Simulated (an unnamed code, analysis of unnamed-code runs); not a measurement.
# A defect in a sheet: Rh_Cl (site 2) in monolayer RhCl3, part 2 of 3

We look for the structure, spin, formation energy and gap states of neutral Rh_Cl (site 2) in monolayer RhCl3. Model: a cell of 32 host atoms with 1 Cl taken out and 1 Rh put in.

unnamed code; plane-wave PAW DFT, PBEsol and HSE06; supercells relaxed in a periodic cell with vacuum, the primitive cell and the final single points with the Coulomb interaction cut along the normal.

So far, gap on the k-mesh (eV): step 4 (band edges against the vacuum level) 1.75.

## (5) Relaxing the neutral defect

Level of this step: plane-wave PAW DFT, PBEsol, fully periodic cell with vacuum; relaxation of a defect in a monolayer at fixed charge, a uniform background where charged (unnamed code).

Atoms start from random displacements, so no symmetry is imposed. The relaxation runs in a plain periodic cell, 17 Å high against 32 Å with the cut-off, with 14 Å between the perfect sheet and its image; that is cheaper, but a defect with a dipole feels the field of its images there. Several total moments are run in turn (0 without spin polarisation, the others held), because an open shell can settle in more than one spin state.

q0.relax_smeared/input.yaml reads:

```yaml
crystal:
  lattice:
    - [11.91672137, -0.00254519, 0.0]
    - [-5.9556175, 10.32176704, 0.0]
    - [0.0, 0.0, 17.0]
  atoms:
    - { symbol: Rh, position: [0.34015466, 0.0068355, 0.5] }
    - { symbol: Rh, position: [0.0068355, 0.34015466, 0.5] }
    - { symbol: Cl, position: [-0.00225379, 0.49774621, 0.57599939] }
    - { symbol: Cl, position: [0.17352731, 0.34937548, 0.57605562] }
    - { symbol: Cl, position: [0.34937548, 0.17352731, 0.57605562] }
    - { symbol: Cl, position: [0.34924396, 0.34924396, 0.42400061] }
    - { symbol: Cl, position: [0.49761468, 0.17346285, 0.42394438] }
    - { symbol: Cl, position: [0.17346285, 0.49761468, 0.42394438] }
    - { symbol: Rh, position: [0.34015466, 0.5068355, 0.5] }
    - { symbol: Rh, position: [0.0068355, 0.84015466, 0.5] }
    - { symbol: Cl, position: [-0.00225379, 0.99774621, 0.57599939] }
    - { symbol: Cl, position: [0.17352731, 0.84937548, 0.57605562] }
    - { symbol: Cl, position: [0.34937548, 0.67352731, 0.57605562] }
    - { symbol: Cl, position: [0.34924396, 0.84924396, 0.42400061] }
    - { symbol: Cl, position: [0.49761468, 0.67346285, 0.42394438] }
    - { symbol: Cl, position: [0.17346285, 0.99761468, 0.42394438] }
    - { symbol: Rh, position: [0.84015466, 0.0068355, 0.5] }
    - { symbol: Rh, position: [0.5068355, 0.34015466, 0.5] }
    - { symbol: Cl, position: [0.49774621, 0.49774621, 0.57599939] }
    - { symbol: Cl, position: [0.67352731, 0.34937548, 0.57605562] }
    - { symbol: Cl, position: [0.84937548, 0.17352731, 0.57605562] }
    - { symbol: Cl, position: [0.84924396, 0.34924396, 0.42400061] }
    - { symbol: Cl, position: [0.99761468, 0.17346285, 0.42394438] }
    - { symbol: Rh, position: [0.67346285, 0.49761468, 0.42394438] }
    - { symbol: Rh, position: [0.84015466, 0.5068355, 0.5] }
    - { symbol: Rh, position: [0.5068355, 0.84015466, 0.5] }
    - { symbol: Cl, position: [0.49774621, 0.99774621, 0.57599939] }
    - { symbol: Cl, position: [0.67352731, 0.84937548, 0.57605562] }
    - { symbol: Cl, position: [0.84937548, 0.67352731, 0.57605562] }
    - { symbol: Cl, position: [0.84924396, 0.84924396, 0.42400061] }
    - { symbol: Cl, position: [0.99761468, 0.67346285, 0.42394438] }
    - { symbol: Cl, position: [0.67346285, 0.99761468, 0.42394438] }
basis:
  ecutwfc: 420
  xc_grid: 2
hamiltonian:
  xc: pbesol
kpoints:
  mp_grid: { grid: [1, 1, 1] }
scf:
  occupations: { method: fermi_dirac, width: 0.01 }
  max_iter: 60
output:
  forces: true
relax:
  f_tol: 0.02
  max_steps: 80
  random_displacement: { amplitude: 0.03, seed: 9899 }
```

On the command line:

```console
> dft run input.yaml --threads 4 --pin off --max-ram 10362MiB --backend cpu --events-out ev --progress --plain --runs-dir out
```

Numbers of over 12 decimals in the logs are rounded to 6 here.

Log:

```text
[...]
Crystal: 32 atoms, lattice volume = 2090.770 Å³
Basis set: ecut = 420 eV, 40929 PW (Γ), exchange–correlation on 160×160×240 points (8 copies of the dense FFT grid, shifted against one another)
Bands: 189, of which v1, the nominal top of the filled ones, is band 157 counted from 1 (156 counted from 0)
Symmetry: 1 space group operations
k-points: 1
[...]
SCF iter   1: F=—  HF=-81463.088018 eV  |F-HF|=—  |Δ(HF+E_count)|=         —  Δρ=1.03e-2  dr2=1.02e0  ethr=1.77e-3  ⟨swp⟩=7.0  Hψ=821  notcnv=0  defer=15
[...]
SCF iter  16: F=-81462.875555 eV  HF=-81462.875550 eV  |F-HF|=4.52e-6  |Δ(HF+E_count)|=   1.03e-5  Δρ=1.35e-5  dr2=4.62e-6  ethr=3.18e-9  ⟨swp⟩=3.0  Hψ=527  notcnv=0
SCF 1 converged in 16 iterations: F = -81462.875555 eV  dr2 = 4.62e-6
[...]
relax step   1: F+E_penalty+E_count = -81462.87555467 eV  Δ(F+E_penalty+E_count) = +0.000e0 eV  max|allowed force component| = 1.053e0 eV/Å  Δτ_max = 0.0000 Å  (16 SCF iters, dr2 threshold 1.00e-5 eV, accepted)
[...]
relax step   2: F+E_penalty+E_count = -81463.24163183 eV  Δ(F+E_penalty+E_count) = -3.661e-1 eV  max|allowed force component| = 8.506e-1 eV/Å  Δτ_max = 0.1914 Å  (10 SCF iters, dr2 threshold 6.94e-5 eV, accepted)
relax step   3: F+E_penalty+E_count = -81463.37021254 eV  Δ(F+E_penalty+E_count) = -1.286e-1 eV  max|allowed force component| = 3.004e-1 eV/Å  Δτ_max = 0.1089 Å  (12 SCF iters, dr2 threshold 4.52e-5 eV, accepted)
relax step   4: F+E_penalty+E_count = -81463.41691218 eV  Δ(F+E_penalty+E_count) = -4.670e-2 eV  max|allowed force component| = 1.652e-1 eV/Å  Δτ_max = 0.2000 Å  (14 SCF iters, dr2 threshold 1.13e-5 eV, accepted)
relax step   5: F+E_penalty+E_count = -81463.43918314 eV  Δ(F+E_penalty+E_count) = -2.227e-2 eV  max|allowed force component| = 6.798e-2 eV/Å  Δτ_max = 0.2000 Å  (15 SCF iters, dr2 threshold 3.41e-6 eV, accepted)
relax step   6: F+E_penalty+E_count = -81463.45520084 eV  Δ(F+E_penalty+E_count) = -1.602e-2 eV  max|allowed force component| = 2.165e-1 eV/Å  Δτ_max = 0.2000 Å  (15 SCF iters, dr2 threshold 7.82e-7 eV, accepted)
relax step   7: F+E_penalty+E_count = -81463.48446167 eV  Δ(F+E_penalty+E_count) = -2.926e-2 eV  max|allowed force component| = 2.328e-1 eV/Å  Δτ_max = 0.1929 Å  (16 SCF iters, dr2 threshold 7.94e-6 eV, accepted)
relax step   8: F+E_penalty+E_count = -81463.54119770 eV  Δ(F+E_penalty+E_count) = -5.674e-2 eV  max|allowed force component| = 2.324e-1 eV/Å  Δτ_max = 0.1948 Å  (13 SCF iters, dr2 threshold 5.42e-5 eV, accepted)
relax step   9: F+E_penalty+E_count = -81463.57227877 eV  Δ(F+E_penalty+E_count) = -3.108e-2 eV  max|allowed force component| = 3.118e-1 eV/Å  Δτ_max = 0.1655 Å  (9 SCF iters, dr2 threshold 5.38e-5 eV, accepted)
relax step  10: F+E_penalty+E_count = -81463.56932524 eV  Δ(F+E_penalty+E_count) = +2.954e-3 eV  max|allowed force component| = 5.653e-1 eV/Å  Δτ_max = 0.1771 Å  (8 SCF iters, dr2 threshold 9.69e-5 eV, rejected (line search))
relax step  11: F+E_penalty+E_count = -81463.61570039 eV  Δ(F+E_penalty+E_count) = -4.342e-2 eV  max|allowed force component| = 1.711e-1 eV/Å  Δτ_max = 0.0885 Å  (14 SCF iters, accepted)
relax step  12: F+E_penalty+E_count = -81463.63409146 eV  Δ(F+E_penalty+E_count) = -1.839e-2 eV  max|allowed force component| = 1.690e-1 eV/Å  Δτ_max = 0.0761 Å  (10 SCF iters, dr2 threshold 8.81e-6 eV, accepted)
relax step  13: F+E_penalty+E_count = -81463.68080663 eV  Δ(F+E_penalty+E_count) = -4.672e-2 eV  max|allowed force component| = 3.069e-1 eV/Å  Δτ_max = 0.1264 Å  (11 SCF iters, dr2 threshold 8.60e-6 eV, accepted)
relax step  14: F+E_penalty+E_count = -81463.78969863 eV  Δ(F+E_penalty+E_count) = -1.089e-1 eV  max|allowed force component| = 4.459e-1 eV/Å  Δτ_max = 0.1261 Å  (8 SCF iters, dr2 threshold 9.19e-5 eV, accepted)
relax step  15: F+E_penalty+E_count = -81463.82211454 eV  Δ(F+E_penalty+E_count) = -3.242e-2 eV  max|allowed force component| = 8.703e-1 eV/Å  Δτ_max = 0.1948 Å  (8 SCF iters, dr2 threshold 1.00e-4 eV, accepted)
relax step  16: F+E_penalty+E_count = -81463.90468086 eV  Δ(F+E_penalty+E_count) = -8.257e-2 eV  max|allowed force component| = 1.487e-1 eV/Å  Δτ_max = 0.1400 Å  (8 SCF iters, dr2 threshold 1.00e-4 eV, accepted)
relax step  17: F+E_penalty+E_count = -81463.76148782 eV  Δ(F+E_penalty+E_count) = +1.432e-1 eV  max|allowed force component| = 6.085e-1 eV/Å  Δτ_max = 0.1917 Å  (11 SCF iters, dr2 threshold 1.38e-6 eV, rejected (line search))
relax step  18: F+E_penalty+E_count = -81463.91580858 eV  Δ(F+E_penalty+E_count) = -1.113e-2 eV  max|allowed force component| = 6.875e-2 eV/Å  Δτ_max = 0.0511 Å  (12 SCF iters, accepted)
relax step  19: F+E_penalty+E_count = -81463.91846089 eV  Δ(F+E_penalty+E_count) = -2.652e-3 eV  max|allowed force component| = 8.624e-2 eV/Å  Δτ_max = 0.0343 Å  (10 SCF iters, accepted)
relax step  20: F+E_penalty+E_count = -81463.91918876 eV  Δ(F+E_penalty+E_count) = -7.279e-4 eV  max|allowed force component| = 1.800e-2 eV/Å  Δτ_max = 0.0091 Å  (7 SCF iters, dr2 threshold 1.59e-6 eV, accepted)
[...]
relax step  21: F+E_penalty+E_count = -81463.91918901 eV  Δ(F+E_penalty+E_count) = -2.476e-7 eV  max|allowed force component| = 1.807e-2 eV/Å  Δτ_max = 0.0000 Å  (5 SCF iters, accepted)
SCF converged after 5 iterations
Free energy (F): -81463.919189 eV
[...]
Internal energy: -81463.919189 eV  (E = F + TS)
E sigma→0 (E₀):  -81463.919189 eV
Fermi energy:    -1.476144 eV
[...]
--- Forces (eV/Å), atoms counted from 1 ---
  atom   1  Rh    -0.00224278     0.00080324     0.00316262
  atom   2  Rh     0.00073748    -0.00093062    -0.00346393
  atom   3  Cl    -0.00505146    -0.00175223     0.00346680
  atom   4  Cl    -0.00443058    -0.00231177     0.00153578
  atom   5  Cl    -0.00130453     0.00249634    -0.00505673
  atom   6  Cl     0.00163712     0.00766341     0.00442059
  atom   7  Cl    -0.00079063     0.00219119     0.00221295
  atom   8  Cl    -0.00000573    -0.00327391    -0.00158482
  atom   9  Rh     0.00918932     0.00118757    -0.00023107
  atom  10  Rh    -0.00033555    -0.00235598    -0.00073618
  atom  11  Cl     0.00122821     0.00245697    -0.00004210
  atom  12  Cl    -0.00119232     0.00019331    -0.00081876
  atom  13  Cl     0.00107872     0.00106130     0.00119016
  atom  14  Cl     0.00020542    -0.00054840     0.00080430
  atom  15  Cl    -0.00410702    -0.00346656    -0.00085020
  atom  16  Cl    -0.00108979     0.00410191     0.00059467
  atom  17  Rh    -0.00044855    -0.00494281     0.00208971
  atom  18  Rh     0.00259419    -0.00248779    -0.00215712
  atom  19  Cl    -0.00980002    -0.00460369    -0.00240885
  atom  20  Cl    -0.00187692     0.00774457    -0.00648825
  atom  21  Cl    -0.00057623     0.00064109     0.00037455
  atom  22  Cl    -0.00014738    -0.00051909     0.00189738
  atom  23  Cl     0.00156266     0.00038508     0.00132493
  atom  24  Rh     0.01807059    -0.00565956     0.00809618
  atom  25  Rh    -0.00075395     0.00372899    -0.00808747
  atom  26  Rh     0.00083060    -0.00102754     0.00052194
  atom  27  Cl    -0.00082659    -0.00058833    -0.00046797
  atom  28  Cl    -0.00233299     0.00191666     0.00093192
  atom  29  Cl    -0.00154839     0.00219593     0.00144839
  atom  30  Cl     0.00428835    -0.00320565    -0.00084687
  atom  31  Cl    -0.00212632    -0.00141252    -0.00002316
  atom  32  Cl    -0.00044778     0.00028323    -0.00077335
  max |Σ_I F_I| component: 3.61e-5 eV/Å
--- Relaxed structure (21 steps of the walk, 19 accepted, 0 SCFs on fresh bases) ---
  F+E_penalty+E_count = -81463.91918901 eV   max|allowed force component| = 1.807e-2 eV/Å
  atoms:
    - { symbol: Rh, position: [0.341038, 0.003760, 0.496933] }
    - { symbol: Rh, position: [0.003695, 0.335123, 0.498200] }
    - { symbol: Cl, position: [0.002632, 0.487645, 0.580379] }
    - { symbol: Cl, position: [0.180671, 0.345954, 0.566701] }
    - { symbol: Cl, position: [0.341975, 0.158610, 0.577777] }
    - { symbol: Cl, position: [0.355498, 0.350676, 0.416128] }
    - { symbol: Cl, position: [0.498075, 0.176125, 0.424167] }
    - { symbol: Cl, position: [0.167670, 0.491367, 0.420278] }
    - { symbol: Rh, position: [0.343725, 0.508121, 0.490455] }
    - { symbol: Rh, position: [0.008984, 0.837774, 0.506530] }
    - { symbol: Cl, position: [-0.003227, 0.997073, 0.578415] }
    - { symbol: Cl, position: [0.179852, 0.846163, 0.575850] }
    - { symbol: Cl, position: [0.347512, 0.670853, 0.567928] }
    - { symbol: Cl, position: [0.353495, 0.850668, 0.416755] }
    - { symbol: Cl, position: [0.499834, 0.674352, 0.412210] }
    - { symbol: Cl, position: [0.168667, 0.990834, 0.424105] }
    - { symbol: Rh, position: [0.836765, -0.001762, 0.500225] }
    - { symbol: Rh, position: [0.503827, 0.341645, 0.501155] }
    - { symbol: Cl, position: [0.532362, 0.526340, 0.554373] }
    - { symbol: Cl, position: [0.663823, 0.355289, 0.583242] }
    - { symbol: Cl, position: [0.849478, 0.167636, 0.573928] }
    - { symbol: Cl, position: [0.837274, 0.351484, 0.433462] }
    - { symbol: Cl, position: [0.990474, 0.164614, 0.421003] }
    - { symbol: Rh, position: [0.672578, 0.580472, 0.456165] }
    - { symbol: Rh, position: [0.834439, 0.512474, 0.514199] }
    - { symbol: Rh, position: [0.507544, 0.838377, 0.494241] }
    - { symbol: Cl, position: [0.500288, 0.995003, 0.570882] }
    - { symbol: Cl, position: [0.668142, 0.845526, 0.576515] }
    - { symbol: Cl, position: [0.866752, 0.680919, 0.594403] }
    - { symbol: Cl, position: [0.833597, 0.818890, 0.433037] }
    - { symbol: Cl, position: [0.990493, 0.667438, 0.431683] }
    - { symbol: Cl, position: [0.676652, 0.995491, 0.420789] }
```

Elapsed: 3.6 min, on 4 threads of Arm Neoverse V1, shared host; peak memory 1.6 GiB; 14 min of CPU time.

In the next tables energies count from the displaced start, and moves from the positions in the input.

Step by step:

```
step  energy less that of the first step (eV)  largest force component (eV/Å)
   1                                   0.0000                          1.0534
   2                                  -0.3661                          0.8506
   3                                  -0.4947                          0.3004
   4                                  -0.5414                          0.1652
   5                                  -0.5636                          0.0680
   6                                  -0.5796                          0.2165
   7                                  -0.6089                          0.2328
   8                                  -0.6656                          0.2324
   9                                  -0.6967                          0.3118
  10                                  -0.6938                          0.5653
  11                                  -0.7401                          0.1711
  12                                  -0.7585                          0.1690
  13                                  -0.8053                          0.3069
  14                                  -0.9141                          0.4459
  15                                  -0.9466                          0.8703
  16                                  -1.0291                          0.1487
  17                                  -0.8859                          0.6085
  18                                  -1.0403                          0.0688
  19                                  -1.0429                          0.0862
  20                                  -1.0436                          0.0180
  21                                  -1.0436                          0.0181
```

Relaxation steps 10, 17 were tried and not accepted.

The atoms that moved most (Å, from the sites as typed, ahead of the random displacement, the mean shift of all atoms taken out):

```
atom      dx      dy      dz  length
Rh24  -0.503   0.851   0.541   1.127
Cl19   0.244   0.291  -0.374   0.533
Cl29   0.164   0.072   0.305   0.354
Cl30  -0.004  -0.317   0.147   0.350
Rh25  -0.100   0.054   0.235   0.261
Cl22  -0.155   0.019   0.154   0.219
Cl15   0.023   0.005  -0.206   0.207
 Cl4   0.107  -0.040  -0.165   0.201
```

The relaxed structure:

```xyz
32
Lattice="11.9167 -0.0025 0.0000 -5.9556 10.3218 0.0000 0.0000 0.0000 17.0000" Properties=species:S:1:pos:R:3
Rh    4.0417    0.0379    8.4479
Rh   -1.9518    3.4590    8.4694
Cl   -2.8729    5.0333    9.8664
Cl    0.0926    3.5704    9.6339
Cl    3.1306    1.6363    9.8222
Cl    2.1479    3.6187    7.0742
Cl    4.8865    1.8167    7.2108
Cl   -0.9283    5.0714    7.1447
Rh    1.0699    5.2438    8.3377
Rh   -4.8824    8.6473    8.6110
Cl   -5.9766   10.2916    9.8331
Cl   -2.8962    8.7334    9.7894
Cl    0.1459    6.9235    9.6548
Cl   -0.8538    8.7795    7.0848
Cl    1.9402    6.9592    7.0076
Cl   -3.8911   10.2267    7.2098
Rh    9.9820   -0.0203    8.5038
Rh    3.9693    3.5251    8.5196
Cl    3.2093    5.4314    9.4243
Cl    5.7946    3.6655    9.9151
Cl    9.1246    1.7281    9.7568
Cl    7.8843    3.6258    7.3689
Cl   10.8228    1.6966    7.1571
Rh    4.5579    5.9898    7.7548
Rh    6.8917    5.2875    8.7414
Rh    1.0552    8.6522    8.4021
Cl    0.0359   10.2689    9.7050
Cl    2.9264    8.7256    9.8008
Cl    6.2736    7.0261   10.1049
Cl    5.0568    8.4503    7.3616
Cl    7.8284    6.8866    7.3386
Cl    2.1347   10.2735    7.1534
```

Neighbours of the ideal centre at the end:

```
atom  distance (Å)
Rh24         1.134
Rh18         2.347
Rh25         2.393
Cl19         2.905
Cl20         3.167
Cl22         3.204
Cl31         3.277
 Cl6         3.287
Cl30         3.319
 Cl7         3.323
```

All neutral relaxations:

```
moment (μB)  filling        outcome  structures computed  largest displacement from the input (Å)  added thickness (Å)     time
          0    fixed  not converged                    -                                        -                    -     38 s
          0  smeared      converged                   21                                     1.13                 0.51  3.6 min
          2  smeared      converged                   11                                     1.03                 0.20  4.9 min
```

With the common shift of the atoms taken out, the largest displacement is 1.13 Å, and the sheet with its defect is 0.51 Å thicker than the perfect one.

[end of part 2 of 3]

[Logs are printed without paths, hosts, clocks, repeated set-up lines and the standing remarks that a program may print on its own settings, such as how far it seeks lower states.]

[Hosts, paths, dates, database ids (printed as entryN), source tags and the programs' standing remarks are cut or masked in the printed files.]

[Maps of the electrostatic potential energy from the unnamed code leave out the sawtooth potential of an applied field or a dipole correction, so their vacuum need not be flat.]
